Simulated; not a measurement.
**Mg_i (void) in SiO2 (P3_121), charge +2**

How does the lattice of SiO2 (P3_121) respond to Mg_i (void) at charge +2, and which states lie at the filling edge? The model is a cell of 72 host atoms with 1 Mg put in.

Program: an electronic-structure code. Level of theory: plane-wave PAW DFT, r2SCAN; relaxation and single points of a defect supercell at fixed charge in a uniform background. Results are calculated unless marked as measured.

## Step 1: Starting point

The cell holds 73 atoms: 24 Si, 48 O and 1 Mg. Cell: a = 9.842 Å, b = 9.842 Å, c = 10.833 Å, α = 90.0°, β = 90.0°, γ = 120.0°. It derives from SiO2 (space group P3_121). Nearest the centre at fractional (1.000, 0.173, 0.083): Mg73 at 0.00 Å, O54 at 2.26 Å, O6 at 2.26 Å, O59 at 2.27 Å, O7 at 2.27 Å, O13 at 2.39 Å, O44 at 2.39 Å, Si1 at 2.47 Å. The cell carries charge +2.

Screening for the image-charge correction: ε∞ = (2.49, 2.49, 2.52), ε0 = (4.64, 4.64, 4.86), computed on the host (DFPT, PBEsol, on the r2SCAN cell), and a cell off the functional's own equilibrium shifts the ionic part.

The cell's shortest repeat is 9.8 Å.

## Step 2: Relaxing the atoms, r2SCAN

Random displacements of about 0.05 Å break the site symmetry at the start, so that the relaxation can reach a distorted minimum if there is one. Forces are taken at one point at (¼, ¼, ¼). The cell holds 2 electrons fewer than the neutral one, with a uniform background that keeps it neutral on the whole.

qp2.relax/input.yaml reads:

```yaml
crystal:
  lattice:
    - [9.84220413, 0.0, 0.0]
    - [-4.92110207, 8.52359881, 0.0]
    - [0.0, 0.0, 10.83306953]
  atoms:
    - { symbol: Si, position: [0.26551436, 0.26551436, 0.0] }
    - { symbol: Si, position: [0.0, 0.23448564, 0.33333333] }
    - { symbol: Si, position: [0.23448564, 0.0, 0.16666667] }
    - { symbol: O, position: [0.13451903, 0.2066065, 0.39229212] }
    - { symbol: O, position: [0.2933935, 0.42791253, 0.05895878] }
    - { symbol: O, position: [0.07208747, 0.36548097, 0.22562545] }
    - { symbol: O, position: [0.2066065, 0.13451903, 0.10770788] }
    - { symbol: O, position: [0.36548097, 0.07208747, 0.27437455] }
    - { symbol: O, position: [0.42791253, 0.2933935, 0.44104122] }
    - { symbol: Si, position: [0.26551436, 0.26551436, 0.5] }
    - { symbol: Si, position: [0.0, 0.23448564, 0.83333333] }
    - { symbol: Si, position: [0.23448564, 0.0, 0.66666667] }
    - { symbol: O, position: [0.13451903, 0.2066065, 0.89229212] }
    - { symbol: O, position: [0.2933935, 0.42791253, 0.55895878] }
    - { symbol: O, position: [0.07208747, 0.36548097, 0.72562545] }
    - { symbol: O, position: [0.2066065, 0.13451903, 0.60770788] }
    - { symbol: O, position: [0.36548097, 0.07208747, 0.77437455] }
    - { symbol: O, position: [0.42791253, 0.2933935, 0.94104122] }
    - { symbol: Si, position: [0.26551436, 0.76551436, 0.0] }
    - { symbol: Si, position: [0.0, 0.73448564, 0.33333333] }
    - { symbol: Si, position: [0.23448564, 0.5, 0.16666667] }
    - { symbol: O, position: [0.13451903, 0.7066065, 0.39229212] }
    - { symbol: O, position: [0.2933935, 0.92791253, 0.05895878] }
    - { symbol: O, position: [0.07208747, 0.86548097, 0.22562545] }
    - { symbol: O, position: [0.2066065, 0.63451903, 0.10770788] }
    - { symbol: O, position: [0.36548097, 0.57208747, 0.27437455] }
    - { symbol: O, position: [0.42791253, 0.7933935, 0.44104122] }
    - { symbol: Si, position: [0.26551436, 0.76551436, 0.5] }
    - { symbol: Si, position: [0.0, 0.73448564, 0.83333333] }
    - { symbol: Si, position: [0.23448564, 0.5, 0.66666667] }
    - { symbol: O, position: [0.13451903, 0.7066065, 0.89229212] }
    - { symbol: O, position: [0.2933935, 0.92791253, 0.55895878] }
    - { symbol: O, position: [0.07208747, 0.86548097, 0.72562545] }
    - { symbol: O, position: [0.2066065, 0.63451903, 0.60770788] }
    - { symbol: O, position: [0.36548097, 0.57208747, 0.77437455] }
    - { symbol: O, position: [0.42791253, 0.7933935, 0.94104122] }
    - { symbol: Si, position: [0.76551436, 0.26551436, 0.0] }
    - { symbol: Si, position: [0.5, 0.23448564, 0.33333333] }
    - { symbol: Si, position: [0.73448564, 0.0, 0.16666667] }
    - { symbol: O, position: [0.63451903, 0.2066065, 0.39229212] }
    - { symbol: O, position: [0.7933935, 0.42791253, 0.05895878] }
    - { symbol: O, position: [0.57208747, 0.36548097, 0.22562545] }
    - { symbol: O, position: [0.7066065, 0.13451903, 0.10770788] }
    - { symbol: O, position: [0.86548097, 0.07208747, 0.27437455] }
    - { symbol: O, position: [0.92791253, 0.2933935, 0.44104122] }
    - { symbol: Si, position: [0.76551436, 0.26551436, 0.5] }
    - { symbol: Si, position: [0.5, 0.23448564, 0.83333333] }
    - { symbol: Si, position: [0.73448564, 0.0, 0.66666667] }
    - { symbol: O, position: [0.63451903, 0.2066065, 0.89229212] }
    - { symbol: O, position: [0.7933935, 0.42791253, 0.55895878] }
    - { symbol: O, position: [0.57208747, 0.36548097, 0.72562545] }
    - { symbol: O, position: [0.7066065, 0.13451903, 0.60770788] }
    - { symbol: O, position: [0.86548097, 0.07208747, 0.77437455] }
    - { symbol: O, position: [0.92791253, 0.2933935, 0.94104122] }
    - { symbol: Si, position: [0.76551436, 0.76551436, 0.0] }
    - { symbol: Si, position: [0.5, 0.73448564, 0.33333333] }
    - { symbol: Si, position: [0.73448564, 0.5, 0.16666667] }
    - { symbol: O, position: [0.63451903, 0.7066065, 0.39229212] }
    - { symbol: O, position: [0.7933935, 0.92791253, 0.05895878] }
    - { symbol: O, position: [0.57208747, 0.86548097, 0.22562545] }
    - { symbol: O, position: [0.7066065, 0.63451903, 0.10770788] }
    - { symbol: O, position: [0.86548097, 0.57208747, 0.27437455] }
    - { symbol: O, position: [0.92791253, 0.7933935, 0.44104122] }
    - { symbol: Si, position: [0.76551436, 0.76551436, 0.5] }
    - { symbol: Si, position: [0.5, 0.73448564, 0.83333333] }
    - { symbol: Si, position: [0.73448564, 0.5, 0.66666667] }
    - { symbol: O, position: [0.63451903, 0.7066065, 0.89229212] }
    - { symbol: O, position: [0.7933935, 0.92791253, 0.55895878] }
    - { symbol: O, position: [0.57208747, 0.86548097, 0.72562545] }
    - { symbol: O, position: [0.7066065, 0.63451903, 0.60770788] }
    - { symbol: O, position: [0.86548097, 0.57208747, 0.77437455] }
    - { symbol: O, position: [0.92791253, 0.7933935, 0.94104122] }
    - { symbol: Mg, position: [1.0, 0.173454, 0.083333] }
  host:
    repeats: [2, 2, 2]
    atoms:
      - { symbol: Si, position: [0.53102872, 0.53102872, 0.0] }
      - { symbol: Si, position: [0.0, 0.46897128, 0.66666667] }
      # ... 7 more atoms of the perfect host
total_charge: 2
basis:
  ecutwfc: 500
  xc_grid: 2
hamiltonian:
  xc: r2scan
  pseudopotentials: { kind: paw, paw: { folder: soft_1 } }
kpoints:
  mp_grid: { grid: [1, 1, 1], shift: [0.25, 0.25, 0.25] }
scf:
  occupations: { method: fixed }
  max_iter: 100
output:
  forces: true
  charged_corrections:
    epsilon: [2.49, 2.49, 2.52]
    static_epsilon: [4.64, 4.64, 4.86]
    defect_position: [1.0, 0.173454, 0.083333]
relax:
  f_tol: 0.02
  max_steps: 80
  random_displacement: { amplitude: 0.05, seed: 258 }
checkpoint:
  write: "../qp2.relax.run"
  compress: false
  write_wavefunctions: true
  write_every: 100000
```

Run with:

```
$ dft run input.yaml --threads 4 --pin off --max-ram 15073MiB --backend cpu --events-out ev --progress --plain --runs-dir out
```

Numbers of over 12 decimals in the logs are rounded to 6 here.

Log:

```text
[... repeated set-up lines and file paths are left out, and long positions are rounded to six places ...]
Engine: dft, aarch64-unknown-linux-gnu
Pseudopotentials: kind: paw
Pseudopotential: Si, paw, valence charge 4, recommended cutoff 500 eV (meta_gga), soft_1/Si.paw
Pseudopotential: O, paw, valence charge 6, recommended cutoff 500 eV (meta_gga), soft_1/O.paw
Pseudopotential: Mg, paw, valence charge 10, recommended cutoff 500 eV (meta_gga), soft_1/Mg.paw
Functional definition: r2SCAN
  parameter k0 = 0.174
  parameter k1 = 0.065
  parameter a1 = 4.9479
  exchange = r2scan_x(k0 = k0, k1 = k1, a1 = a1)
  correlation = r2scan_c
Crystal: 73 atoms, lattice volume = 908.797 Å³
Basis set: ecut = 500 eV, 23025 PW (Γ), exchange–correlation on 144×144×160 points (8 copies of the dense FFT grid, shifted against one another)
Bands: 269, of which v1, the nominal top of the filled ones, is band 196 counted from 1 (195 counted from 0)
Symmetry: 1 space group operations
k-points: 1
Non-local potential: Si, projectors of the file, l = 0: 2, l = 1: 2, l = 2: 1
Non-local potential: O, projectors of the file, l = 0: 2, l = 1: 2, l = 2: 1
Non-local potential: Mg, projectors of the file, l = 0: 3, l = 1: 2, l = 2: 1
PAW form: soft (Blöchl's): semilocal exchange-correlation on the pseudo side does not see the compensation charge
PAW frozen core: Si, regenerated for the run's functional (the file was generated under x = pbe(κ = 0.804, μ = 0.219515), c = pbe(β = 0.066725))
PAW frozen core: O, regenerated for the run's functional (the file was generated under x = pbe(κ = 0.804, μ = 0.219515), c = pbe(β = 0.066725))
PAW frozen core: Mg, regenerated for the run's functional (the file was generated under x = pbe(κ = 0.804, μ = 0.219515), c = pbe(β = 0.066725))
PAW one-centre angular grid: Si, 302 points (default); XC on 160 Gauss nodes
PAW one-centre angular grid: O, 302 points (default); XC on 160 Gauss nodes
PAW one-centre angular grid: Mg, 302 points (default); XC on 224 Gauss nodes
Initial density: superposition of atomic densities (chi_scale 0.1, normalization cell, long waves kept (reshape's long-wave potential 0.58 eV rms))
Initial wavefunctions: pseudopotential atomic-orbital guess
Functional: x = r2scan, c = r2scan; τ floored in thin density (d = 2e-4 eV/Å³)
SCF iter   1: F=—  HF=-44689.465078 eV  |F-HF|=—  |Δ(HF+E_count)|=         —  Δρ=1.38e-1  dr2=1.57e2  dr2_τ=1.70e1  ethr=3.10e-3  ⟨swp⟩=6.0  Hψ=878  notcnv=0  defer=71
preconditioner: auto → Resta (q_TF=auto, 2.372 Å⁻¹)  ε∞=2.6  [insulator: Δε(μ)=4.630 eV  Ē_g=19.190 eV  n_scr=212 (ndim 8)  ℏωp=24.1 eV  f_vac=0.005  ε∞_Penn≈2.6]
SCF iter   2: F=—  HF=-44651.426594 eV  |F-HF|=—  |Δ(HF+E_count)|=    3.80e1  Δρ=4.56e-2  dr2=9.92e0  dr2_τ=3.18e0  ethr=3.10e-3  ⟨swp⟩=3.0  Hψ=627  notcnv=0  defer=71
SCF iter   3: F=—  HF=-44654.439918 eV  |F-HF|=—  |Δ(HF+E_count)|=    3.01e0  Δρ=2.25e-2  dr2=2.63e0  dr2_τ=1.80e-1  ethr=2.53e-3  ⟨swp⟩=3.0  Hψ=206  notcnv=0  defer=71
SCF iter   4: F=—  HF=-44654.929522 eV  |F-HF|=—  |Δ(HF+E_count)|=   4.90e-1  Δρ=2.59e-3  dr2=4.15e-2  dr2_τ=6.45e-3  ethr=6.70e-4  ⟨swp⟩=4.0  Hψ=480  notcnv=0  defer=71
SCF iter   5: F=—  HF=-44654.939056 eV  |F-HF|=—  |Δ(HF+E_count)|=   9.53e-3  Δρ=1.29e-3  dr2=1.02e-2  dr2_τ=1.50e-3  ethr=1.06e-5  ⟨swp⟩=3.0  Hψ=397  notcnv=0  defer=71
SCF iter   6: F=—  HF=-44654.939972 eV  |F-HF|=—  |Δ(HF+E_count)|=   9.16e-4  Δρ=2.97e-4  dr2=6.65e-4  dr2_τ=6.35e-5  ethr=2.61e-6  ⟨swp⟩=2.0  Hψ=389  notcnv=0  defer=71
SCF iter   7: F=—  HF=-44654.941286 eV  |F-HF|=—  |Δ(HF+E_count)|=   1.31e-3  Δρ=9.76e-5  dr2=7.53e-5  dr2_τ=6.01e-6  ethr=1.70e-7  ⟨swp⟩=2.0  Hψ=467  notcnv=0  defer=71
SCF iter   8: F=—  HF=-44654.941327 eV  |F-HF|=—  |Δ(HF+E_count)|=   4.11e-5  Δρ=3.92e-5  dr2=1.06e-5  dr2_τ=1.26e-6  ethr=2.55e-9  ⟨swp⟩=5.0  Hψ=1001  notcnv=0
SCF iter   9: F=-44654.941328 eV  HF=-44654.941327 eV  |F-HF|=2.05e-7  |Δ(HF+E_count)|=   5.94e-7  Δρ=6.48e-6  dr2=3.29e-7  dr2_τ=3.46e-8  ethr=2.55e-9  ⟨swp⟩=4.0  Hψ=850  notcnv=0
SCF 1 converged in 9 iterations: F = -44654.941328 eV  dr2 = 3.29e-7
  greatest PAW one-centre occupation: 1.000 electrons in one spin orbital (limit 2), on the Mg atom at site 72 (counted from 0), in its partial waves of l = 0
relax step   1: F+E_penalty+E_count = -44654.94132755 eV  Δ(F+E_penalty+E_count) = +0.000e0 eV  max|allowed force component| = 6.251e0 eV/Å  Δτ_max = 0.0000 Å  (9 SCF iters, dr2 threshold 1.00e-5 eV, accepted)
[... the SCF cycles and remarks between the steps are left out from here to the last step ...]
relax step   2: F+E_penalty+E_count = -44658.32950118 eV  Δ(F+E_penalty+E_count) = -3.388e0 eV  max|allowed force component| = 4.106e0 eV/Å  Δτ_max = 0.0820 Å  (6 SCF iters, dr2 threshold 1.00e-4 eV, accepted)
relax step   3: F+E_penalty+E_count = -44660.73343609 eV  Δ(F+E_penalty+E_count) = -2.404e0 eV  max|allowed force component| = 6.387e-1 eV/Å  Δτ_max = 0.1901 Å  (6 SCF iters, dr2 threshold 1.00e-4 eV, accepted)
relax step   4: F+E_penalty+E_count = -44660.99703863 eV  Δ(F+E_penalty+E_count) = -2.636e-1 eV  max|allowed force component| = 5.809e-1 eV/Å  Δτ_max = 0.2000 Å  (7 SCF iters, dr2 threshold 2.55e-5 eV, accepted)
relax step   5: F+E_penalty+E_count = -44661.06046344 eV  Δ(F+E_penalty+E_count) = -6.342e-2 eV  max|allowed force component| = 3.962e-1 eV/Å  Δτ_max = 0.2000 Å  (7 SCF iters, dr2 threshold 2.11e-5 eV, accepted)
relax step   6: F+E_penalty+E_count = -44661.11388790 eV  Δ(F+E_penalty+E_count) = -5.342e-2 eV  max|allowed force component| = 1.467e-1 eV/Å  Δτ_max = 0.0922 Å  (6 SCF iters, dr2 threshold 7.30e-5 eV, accepted)
relax step   7: F+E_penalty+E_count = -44661.11680383 eV  Δ(F+E_penalty+E_count) = -2.916e-3 eV  max|allowed force component| = 4.256e-2 eV/Å  Δτ_max = 0.0069 Å  (5 SCF iters, dr2 threshold 2.95e-6 eV, accepted)
SCF iter   1: F=—  HF=-44661.112058 eV  |F-HF|=—  |Δ(HF+E_count)|=         —  Δρ=1.44e-3  dr2=1.36e-2  dr2_τ=1.65e-1  ethr=5.22e-5  ⟨swp⟩=5.0  Hψ=532  notcnv=0  defer=71
SCF iter   2: F=—  HF=-44661.119428 eV  |F-HF|=—  |Δ(HF+E_count)|=   7.37e-3  Δρ=8.57e-4  dr2=5.13e-3  dr2_τ=1.93e-4  ethr=3.47e-6  ⟨swp⟩=2.0  Hψ=463  notcnv=0  defer=71
SCF iter   3: F=—  HF=-44661.118402 eV  |F-HF|=—  |Δ(HF+E_count)|=   1.03e-3  Δρ=3.43e-4  dr2=6.33e-4  dr2_τ=1.03e-4  ethr=1.31e-6  ⟨swp⟩=2.0  Hψ=398  notcnv=0  defer=71
SCF iter   4: F=—  HF=-44661.118334 eV  |F-HF|=—  |Δ(HF+E_count)|=   6.72e-5  Δρ=1.47e-4  dr2=9.15e-5  dr2_τ=9.52e-6  ethr=1.61e-7  ⟨swp⟩=2.0  Hψ=320  notcnv=0  defer=70
SCF iter   5: F=—  HF=-44661.119124 eV  |F-HF|=—  |Δ(HF+E_count)|=   7.89e-4  Δρ=7.93e-5  dr2=4.39e-5  dr2_τ=5.30e-6  ethr=2.33e-8  ⟨swp⟩=2.0  Hψ=387  notcnv=0  defer=69
SCF iter   6: F=—  HF=-44661.119116 eV  |F-HF|=—  |Δ(HF+E_count)|=   7.75e-6  Δρ=2.95e-5  dr2=5.83e-6  dr2_τ=1.45e-7  ethr=1.12e-8  ⟨swp⟩=2.0  Hψ=292  notcnv=0  defer=69
SCF iter   7: F=—  HF=-44661.119114 eV  |F-HF|=—  |Δ(HF+E_count)|=   2.32e-6  Δρ=7.07e-6  dr2=3.32e-7  dr2_τ=1.96e-8  ethr=1.49e-9  ⟨swp⟩=2.0  Hψ=342  notcnv=0  defer=69
SCF iter   8: F=-44661.119114 eV  HF=-44661.119114 eV  |F-HF|=1.75e-10  |Δ(HF+E_count)|=   1.11e-7  Δρ=1.03e-6  dr2=7.73e-9  dr2_τ=8.05e-10  ethr=2.55e-11  ⟨swp⟩=5.0  Hψ=863  notcnv=0
SCF 8 converged in 8 iterations: F = -44661.119114 eV  dr2 = 7.73e-9
relax step   8: F+E_penalty+E_count = -44661.11911353 eV  Δ(F+E_penalty+E_count) = -2.310e-3 eV  max|allowed force component| = 7.735e-3 eV/Å  Δτ_max = 0.0194 Å  (8 SCF iters, accepted)
NSCF: frozen V_eff on 1 k-points
the band table was solved once a step of the walk had ended and its energy, with any forces and stress, was formed, with the checks that follow a solve (1453 applications of the Hamiltonian). They found nothing against the state; [...]
iter 1 solved again at ethr=2.01e-12 eV; its pass at ethr=3.10e-3 eV (dr2=7.87e-9 eV) is discarded
SCF iter   1: F=—  HF=-44661.119114 eV  |F-HF|=—  |Δ(HF+E_count)|=         —  Δρ=1.03e-6  dr2=7.73e-9  dr2_τ=8.04e-10  ethr=2.01e-12  ⟨swp⟩=2.0  Hψ=911  notcnv=0
SCF iter   2: F=-44661.119114 eV  HF=-44661.119114 eV  |F-HF|=3.13e-10  |Δ(HF+E_count)|=  3.93e-10  Δρ=5.68e-7  dr2=2.59e-9  dr2_τ=1.40e-10  ethr=1.97e-12  ⟨swp⟩=3.0  Hψ=485  notcnv=0
SCF 9 converged in 2 iterations: F = -44661.119114 eV  dr2 = 2.59e-9
NSCF: frozen V_eff on 1 k-points
the band table was solved once a step of the walk had ended and its energy, with any forces and stress, was formed, with the checks that follow a solve (938 applications of the Hamiltonian). They found nothing against the state; [...]
SCF converged after 2 iterations
Free energy (F): -44661.119114 eV
Harris-Foulkes:  -44661.119114 eV  (|F-HF|=3.13e-10)
Internal energy: -44661.119114 eV  (E = F + TS)
E sigma→0 (E₀):  -44661.119114 eV
Fermi energy:    2.352370 eV
--- Per-component energies (eV) ---
  E_band       = -2257.257739
  E_kinetic    = 9448.201396
  E_local      = -25554.650539  (includes V_loc(G=0)·N_el)
  E_nonlocal   = 3179.819505
  E_hartree    = 9421.568345
  E_xc         = -4731.120584
  E_vxc        = -6236.980033  (∫ρ·V_xc dr)
  E_paw        = -20706.748149  (= ΣΔE_a)
  E_vpaw       = -2326.709740  (= ΣTr[D̂ρ^β])
  E_aug_tail   = 0.013628  (compensation charges beyond the density's cutoff)
  E_vtau       = 389.911397  (kinetic-family band-sum trace: ∫τ·v_τ [+ j·A + Jᵃ·Aᵃ] dr)
  E_ewald      = -15714.808939
  E_core_change = -3.393776  (= ΣΔE_core)
  E_smearing   = -0.000000  (= −TS)
  E_closure    = 0.000000  (closes the sum)
  E_deformation_potential = 24.235122  (in the stress; not in F)
  Σ components = -44661.119114   (vs F -44661.119114, Δ=0.00e0)
--- Forces (eV/Å), atoms counted from 1 ---
  atom   1  Si    -0.00622770    -0.00032833     0.00326615
  atom   2  Si    -0.00069784    -0.00241865     0.00347859
  [... 2 atoms left out ...]
  atom   5  O      0.00285456     0.00180270     0.00277392
  atom   6  O      0.00332611    -0.00188736    -0.00237040
  atom   7  O      0.00277882     0.00499496    -0.00131069
  [... 5 atoms left out ...]
  atom  13  O      0.00384986     0.00079794    -0.00511546
  [... 25 atoms left out ...]
  atom  39  Si     0.00231753     0.00769848    -0.00126297
  [... 4 atoms left out ...]
  atom  44  O     -0.00534155    -0.00103235     0.00143659
  [... 9 atoms left out ...]
  atom  54  O     -0.00184953    -0.00044476     0.00675540
  [... 4 atoms left out ...]
  atom  59  O     -0.00740177     0.00039846     0.00259410
  [... 13 atoms left out ...]
  atom  73  Mg     0.00275402    -0.00140000     0.00142489
  max |Σ_I F_I| component: 1.67e-3 eV/Å
--- Charged-cell corrections in eV (Makov–Payne, q = +2.000 e, ε = [4.640, 4.640, 4.860]) ---
  F (periodic)     = -44661.119114  (uncorrected; the corrections below are reported, never added to it)
  E_corr1          = +1.791898  (monopole, q²α_M/2ε̄L, of the cell on which ε is isotropic)
  F Makov-Payne    = -44659.327216  (F + E_corr1; no measured alignment; for a localised charge, not one spread in a band: unchecked)
  no potential alignment in this run, which stands beside a crystal: run the host's input off dft write-host-input, and read the two finished runs by dft place-levels (neither reads a slab, a wire or a sheet, whose cell leaves a vacuum)
--- Band table (eV) ---
  k-point 0: bands = ["-74.1887", "-39.3227", "-39.2868", "-39.2860", [... 261 left out ...] "15.0672", "15.1318", "15.1579", "15.2070"]
--- Relaxed structure (8 steps of the walk, 8 accepted, 0 SCFs on fresh bases) ---
  F+E_penalty+E_count = -44661.11911353 eV   max|allowed force component| = 7.735e-3 eV/Å
  atoms:
    - { symbol: Si, position: [0.294005, 0.276627, -0.002886] }
    - { symbol: Si, position: [-0.004074, 0.232745, 0.330742] }
    [... 2 atoms left out ...]
    - { symbol: O, position: [0.324572, 0.436976, 0.060138] }
    - { symbol: O, position: [0.081990, 0.334803, 0.203632] }
    - { symbol: O, position: [0.210517, 0.135398, 0.103405] }
    [... 5 atoms left out ...]
    - { symbol: O, position: [0.135654, 0.210025, 0.910193] }
    [... 25 atoms left out ...]
    - { symbol: Si, position: [0.705687, -0.017599, 0.170373] }
    [... 4 atoms left out ...]
    - { symbol: O, position: [0.863905, 0.074282, 0.257370] }
    [... 9 atoms left out ...]
    - { symbol: O, position: [0.917702, 0.252745, 0.963853] }
    [... 4 atoms left out ...]
    - { symbol: O, position: [0.789351, 0.924739, 0.064183] }
    [... 13 atoms left out ...]
    - { symbol: Mg, position: [0.999857, 0.128715, 0.083748] }
```

Wall time 2.7 min (4 threads of Arm Neoverse V2, shared host); peak memory 2.1 GiB; 10 min of CPU time.

The steps of the relaxation:

```tsv
step	energy less that of the first step (eV)	largest force component (eV/Å)
1	0.0000	6.2511
2	-3.3882	4.1059
3	-5.7921	0.6387
4	-6.0557	0.5809
5	-6.1191	0.3962
6	-6.1726	0.1467
7	-6.1755	0.0426
8	-6.1778	0.0077
```

The atoms that moved most (Å, from the sites as typed, ahead of the random displacement, the mean shift of all atoms taken out):

```tsv
atom	dx	dy	dz	length
Mg73	0.218	-0.377	0.000	0.436
O6	0.248	-0.257	-0.243	0.432
O54	0.099	-0.342	0.243	0.431
O45	-0.118	0.143	-0.245	0.307
O15	-0.063	0.172	0.245	0.306
O43	-0.201	-0.187	-0.010	0.275
O5	0.262	0.082	0.008	0.274
Si1	0.225	0.099	-0.036	0.248
```

The largest force component ends at 0.0077 eV/Å, within the tolerance of 0.02 eV/Å. The energy fell by 6.18 eV, counted from the randomly displaced start.

Neighbours of Mg73 at the end:

```tsv
atom	distance (Å)
O59	2.051
O7	2.052
O6	2.194
O54	2.195
O13	2.212
O44	2.213
Si1	2.677
Si39	2.677
```

(Continued in part 2 of 2.)

[Logs are printed without paths, hosts, clocks, repeated set-up lines and the standing remarks that a program may print on its own settings, such as how far it seeks lower states.]

[Hosts, paths, dates, database ids (printed as entryN), source tags and the programs' standing remarks are cut or masked in the printed files.]

[A defect's name tells the site on which it was built; relaxed atoms can leave that site.]

[For some hosts the program warned that the k-mesh of the response run may be too coarse for force constants and the static dielectric constant; such warnings are not shown here.]
